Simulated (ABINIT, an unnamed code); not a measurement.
**SrCd2P2 (P-3m1): one start, several treatments of the self-energy**

Aim: compare treatments of exchange, screening and correlation for the gap of SrCd2P2 (P-3m1).

Main program and level: ABINIT 10.8.3; LDA and many-body steps on it, plane waves.

This is a report of a sequence of runs, with most program output left out.

**1. The starting structure**

Symmetry: P-3m1, No. 164, trigonal system. Conventional cell: a = 4.360 Å, b = 4.360 Å, c = 7.312 Å, α = 90.00°, β = 90.00°, γ = 120.00°. Sr has 6 P at 3.13 Å nearest. Cd has 4 P at 2.64 to 2.78 Å nearest. Nearest to P lie 4 Cd at 2.64 to 2.78 Å and 3 Sr at 3.13 Å. Farther neighbours are not listed.

The cell and positions are those that the Materials Project relaxed with its own functionals (PBE, PBE+U or r2SCAN), kept fixed.

**2. Empty states on the mesh, 3×3×2 mesh, 333 bands**

This step: ABINIT 10.8.3; DFT, LDA, plane waves, norm-conserving pseudopotentials.

The sums over transitions need many empty states on a uniform mesh; this step solves for them.

run.abi

```
acell 3*1.0 Angstrom
rprim 
  4.359522220972 0.000000000007 0.000000000000
  -2.179761110492 3.775456991721 0.000000000000
  0.000000000000 0.000000000000 7.311534070000
ntypat 3
znucl 38 48 15
natom 5
typat 1 2 2 3 3
xred 
  0.000000000000 0.000000000000 0.000000000000
  0.333333333333 0.666666666667 0.634871280000
  0.666666666667 0.333333333333 0.365128720000
  0.666666666667 0.333333333333 0.745674790000
  0.333333333333 0.666666666667 0.254325210000
pp_dirpath "pseudos"
pseudos "Sr.upf, Cd.upf, P.upf"
ecut 47
ngkpt 3 3 2
nshiftk 1
shiftk 0 0 0
kptopt 1
chksymbreak 0
iscf -2
irdden 1
istwfk *1
nband 333
nbdbuf 30
tolwfr 1e-09
nstep 60
prtvol 0
indata_prefix "in"
outdata_prefix "out"
tmpdata_prefix "tmp"
```

Command:

```console
$ OMP_NUM_THREADS=1 mpirun -n 6 abinit run.abi > log
```

Run time: 7.2 min. Hardware: 6 MPI ranks of Intel Xeon at 2.60GHz (Ice Lake), shared host; peak memory 1 GiB.

Numbers from this step:

```yaml
gap: 0.5089 eV
k_of_the_valence_top: 0, 0, 0
k_of_the_conduction_bottom: 0, 0, 0
least_direct_gap: 0.5089 eV
k_points_computed: 6
lowest_point_of_the_top_converged_band_above_the_valence_top: 88.0857 eV
```

On this mesh the gap is 0.509 eV.

The density comes from a self-consistent run that is not shown.

**3. Screening, 3×3×2 mesh, 141 bands, screening to 141.5 eV**

The RPA dielectric matrix is built and inverted for each q.

This step: RPA screening on LDA, plane waves, norm-conserving pseudopotentials.

run.abi, as its differences from that of step 2:

```diff
@@ -23,10 +23,11 @@
 chksymbreak 0
-iscf -2
-irdden 1
 istwfk *1
-nband 333
-nbdbuf 30
-tolwfr 1e-09
-nstep 60
-prtvol 0
+occopt 1
+irdwfk 1
+optdriver 3
+nband 141
+ecuteps 5.2
+inclvkb 2
+awtr 1
+symchi 1
 indata_prefix "in"
```

Command:

```console
$ OMP_NUM_THREADS=1 mpirun -n 8 abinit run.abi > log
```

It took 69 s on 8 MPI ranks; peak memory 3.4 GiB.

Numbers from this step:

| Item | Value |
| --- | --- |
| ε∞ with local fields, on this mesh, along the program's q direction | 96.24 |
| the same without local fields | 104.1 |
| plasma frequency | 26.22 eV |
| plane waves in the screening matrix | 465 |

Local fields lower ε∞ by 8 %. The value itself is an artefact of the mesh, where one narrow direct gap carries too much weight.

**4. G0W0, Godby-Needs plasmon pole**

The self-energy is evaluated for the states that the input lists, and the levels follow from it, in one-shot runs by the linearised quasiparticle equation.

This step: G0W0 on LDA, plane waves, norm-conserving pseudopotentials.

run.abi, as its differences from that of step 3:

```diff
@@ -26,8 +26,15 @@
 irdwfk 1
-optdriver 3
+optdriver 4
 nband 141
+gwcalctyp 0
+ecutsigx 47
+symsigma 1
+nkptgw 1
+kptgw 
+  0.0000000000 0.0000000000 0.0000000000
+bdgw 
+  29 32
 ecuteps 5.2
-inclvkb 2
-awtr 1
-symchi 1
+irdscr 1
+ppmodel 1
 indata_prefix "in"
```

Wall time 9.8 s (8 MPI ranks); peak memory 2.5 GiB; 76 s of CPU time.

This step gave:

```
G0W0 gap on the points computed              : 1.186 eV
starting gap on the mesh                     : 0.5089 eV
k of the valence top                         : 0, 0, 0
k of the conduction bottom                   : 0, 0, 0
Z at the valence top                         : 0.778
Z at the conduction bottom                   : 0.794
least direct G0W0 gap on the computed points : 1.186 eV
```

The gap on the mesh goes from 0.51 eV to 1.19 eV, a correction of +0.68 eV.

**5. G0W0, von der Linden-Horsch plasmon pole**

run.abi, as its differences from that of step 4:

```diff
@@ -38,3 +38,3 @@
 irdscr 1
-ppmodel 1
+ppmodel 3
 indata_prefix "in"
```

It took 12 s on 8 MPI ranks; peak memory 2.2 GiB.

This step gave:

```
G0W0 gap on the points computed              : 1.154 eV
starting gap on the mesh                     : 0.5089 eV
k of the valence top                         : 0, 0, 0
k of the conduction bottom                   : 0, 0, 0
Z at the valence top                         : 0.832
Z at the conduction bottom                   : 0.85
least direct G0W0 gap on the computed points : 1.154 eV
```

Against G0W0 in ABINIT (3×3×2 mesh, 141 bands, screening to 141.5 eV, Godby-Needs plasmon pole), the gap moves by −0.032 eV.

**6. G0W0, Engel-Farid plasmon pole**

run.abi, as its differences from that of step 5:

```diff
@@ -38,3 +38,3 @@
 irdscr 1
-ppmodel 3
+ppmodel 4
 indata_prefix "in"
```

Elapsed: 11 s, on 8 MPI ranks; peak memory 2.3 GiB; 84 s of CPU time.

Numbers from this step:

| Quantity | Value |
| --- | --- |
| G0W0 gap on the points computed | 1.128 eV |
| starting gap on the mesh | 0.5089 eV |
| k of the valence top | 0, 0, 0 |
| k of the conduction bottom | 0, 0, 0 |
| least direct G0W0 gap on the computed points | 1.128 eV |

Against G0W0 in ABINIT (3×3×2 mesh, 141 bands, screening to 141.5 eV, Godby-Needs plasmon pole), the gap moves by −0.058 eV.

**7. One-shot Hartree-Fock**

This step: one-shot Hartree-Fock on LDA, plane waves, norm-conserving pseudopotentials.

run.abi, as its differences from that of step 6:

```diff
@@ -27,4 +27,4 @@
 optdriver 4
-nband 141
-gwcalctyp 0
+nband 34
+gwcalctyp 5
 ecutsigx 47
@@ -36,5 +36,4 @@
   29 32
-ecuteps 5.2
-irdscr 1
-ppmodel 4
+ixc_sigma 40
+fftgw 31
 indata_prefix "in"
```

The job ended after 5 s (8 MPI ranks; peak memory 0.41 GiB; 38 s of CPU time).

This step gave:

```yaml
quasiparticle_gap_on_the_points_computed: 6.611 eV
starting_gap_on_the_mesh: 0.5089 eV
k_of_the_valence_top: 0, 0, 0
k_of_the_conduction_bottom: 0, 0, 0
least_direct_quasiparticle_gap_on_the_computed_points: 6.611 eV
```

Against G0W0 in ABINIT (3×3×2 mesh, 141 bands, screening to 141.5 eV, Godby-Needs plasmon pole), the gap moves by +5.425 eV.

**8. The runs together**

Times are wall times on 8 MPI ranks of Intel Xeon at 2.60GHz (Ice Lake), shared host, good to a factor of about two. A run's time includes the screening step that it read.

| run | mesh | bands | screening cutoff (eV) | DFT gap (eV) | gap on the mesh (eV) | direct (eV) | ε∞ used | time |
| --- | --- | --- | --- | --- | --- | --- | --- | --- |
| G0W0, Godby-Needs plasmon pole | 3×3×2 | 141 | 141.5 | 0.509 | 1.186 | 1.186 | 96.24 | 79 s |
| G0W0, von der Linden-Horsch plasmon pole | 3×3×2 | 141 | 141.5 | 0.509 | 1.154 | 1.154 | 96.24 | 81 s |
| G0W0, Engel-Farid plasmon pole | 3×3×2 | 141 | 141.5 | 0.509 | 1.128 | 1.128 | 96.24 | 80 s |
| one-shot Hartree-Fock | 3×3×2 | - | - | 0.509 | 6.611 | 6.611 | - | 5 s |

**9. Outcome**

```json
{"G0W0, Godby-Needs plasmon pole": "1.186 eV", "G0W0, von der Linden-Horsch plasmon pole": "1.154 eV", "G0W0, Engel-Farid plasmon pole": "1.128 eV", "one-shot Hartree-Fock": "6.611 eV", "known limits": "not at the basis limit; screening runs away on this mesh; no spin-orbit coupling; coarse k mesh"}
```

What this shows: G0W0, von der Linden-Horsch plasmon pole: −0.032 eV against G0W0, Godby-Needs plasmon pole. G0W0, Engel-Farid plasmon pole: −0.058 eV against G0W0, Godby-Needs plasmon pole. One-shot Hartree-Fock: +5.425 eV against G0W0, Godby-Needs plasmon pole. Bare exchange alone opens the gap to 6.61 eV; against G0W0, correlation takes back 5.42 eV. Bands and cutoff are finite, so the gap is not at the basis limit. The miss can reach some tenths of an eV and take either sign; the mesh is an error of its own. In the G0W0 runs levels were corrected at 1 k point alone, so a gap called «on the mesh» is the least over those, and an edge elsewhere would be missed. The 3×3×2 mesh is coarse for this cell, which bears on the long-range parts of exchange and screening. For the LDA start: On this mesh the RPA ε∞ passes 90, more than nearly any semiconductor shows; a coarse mesh does this where one point with a narrow direct gap carries much weight. The screening is then too strong, and the G0W0 gap should not be taken as the material's. The many-body steps are scalar-relativistic: spin-orbit coupling is not in them.

[Paths, hosts, dates, memory and timing lines, banners, echoed tables and standing remarks are left out of the program output.]

[Logs are printed without paths, hosts, clocks, repeated set-up lines and the standing remarks that a program may print on its own settings, such as how far it seeks lower states.]

[Runs of the session that timed out or met a known fault of the program may be left out.]

[Hosts, paths, dates, database ids (printed as entryN), source tags and the programs' standing remarks are cut or masked in the printed files.]

[G0W0 gaps are taken among the corrected bands and points alone; a level outside them can change the order at an edge.]

[Where the unnamed code stands beside ABINIT at settings called matched, ABINIT's density can come from a denser mesh and the files from another edition; pairs whose starting gaps differed by over 0.03 eV were left out, so agreement reads better than it is.]
